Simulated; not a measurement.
Consider CrPdO2, space group R-3m.

```
Cr Pd O
1.0
     1.47206    0.84989    6.01940
    -1.47206    0.84989    6.01940
     0.00000   -3.39957   12.03880
Cr Pd O
2 2 4
Direct
  0.50000 0.50000 0.25000
  0.50000 0.50000 0.75000
  0.00000 0.00000 0.00000
  0.00000 0.00000 0.50000
  0.88867 0.88867 0.44434
  0.88867 0.88867 0.94434
  0.11133 0.11133 0.05566
  0.11133 0.11133 0.55566
```

Method: PBE with U = 3.5 eV on Cr d; plane-wave spin-polarised DFT, collinear, PAW, self-consistent single point; PAW set soft_1. Settings: cutoff 420 eV, 10×10×5 k-mesh, Fermi-Dirac occupations, smearing width 0.05 eV, search for lower states off, initial order antiferro q=(0,0,1/2) +-, supercell matrix ([1, 0, 0], [0, 1, 0], [0, 0, 2]), start orbitals matrices of the lowest run so far, PAW set soft 1, starting moments 3 -3 0 0 0 0 0 0 μB. Functional: PBE with U = 3.5 eV on Cr d. The cell is a computed entry of a database, at its computed volume; whether it is the phase that this substance takes at low temperature was not checked, so the results belong to this structure alone. The program's own search for lower states was off in the run that this rests on. This state has no gap, for one spin at least.

Q: Give the site moment at this level of theory.

Opposed moments of equal size cancel, so the cell has no net moment. Symmetry leaves 3 kinds of site among the 8 atoms, and equivalent atoms carry values of equal size. Of the site moment by atom, the largest in size is 2.41 μB, on Cr1.

Site moment by atom:

| atom | site moment (μB) |
| --- | --- |
| Cr1 | 2.41 |
| Cr2 | -2.41 |
| Pd3 | 0.00 |
| Pd4 | 0.00 |
| O5 | -0.01 |
| O6 | 0.01 |
| O7 | -0.01 |
| O8 | 0.01 |

Run time: 28 s on 4 threads of Arm Neoverse V1, shared host (SCF, PBE+U, spin-polarised, CrPdO2, 8 atoms, k-mesh 10×10×5, cutoff 420 eV).

[Logs and program files are shortened in this print: banners, set-up blocks, solver, clock and traceback lines can be left out without a mark of their own.]

[Logs are printed without paths, hosts, clocks, repeated set-up lines and the standing remarks that a program may print on its own settings, such as how far it seeks lower states.]

[Hosts, paths, dates, database ids (printed as entryN), source tags and the programs' standing remarks are cut or masked in the printed files.]

[Where a cell is said to come from a database of computed structures, the database is the Materials Project.]
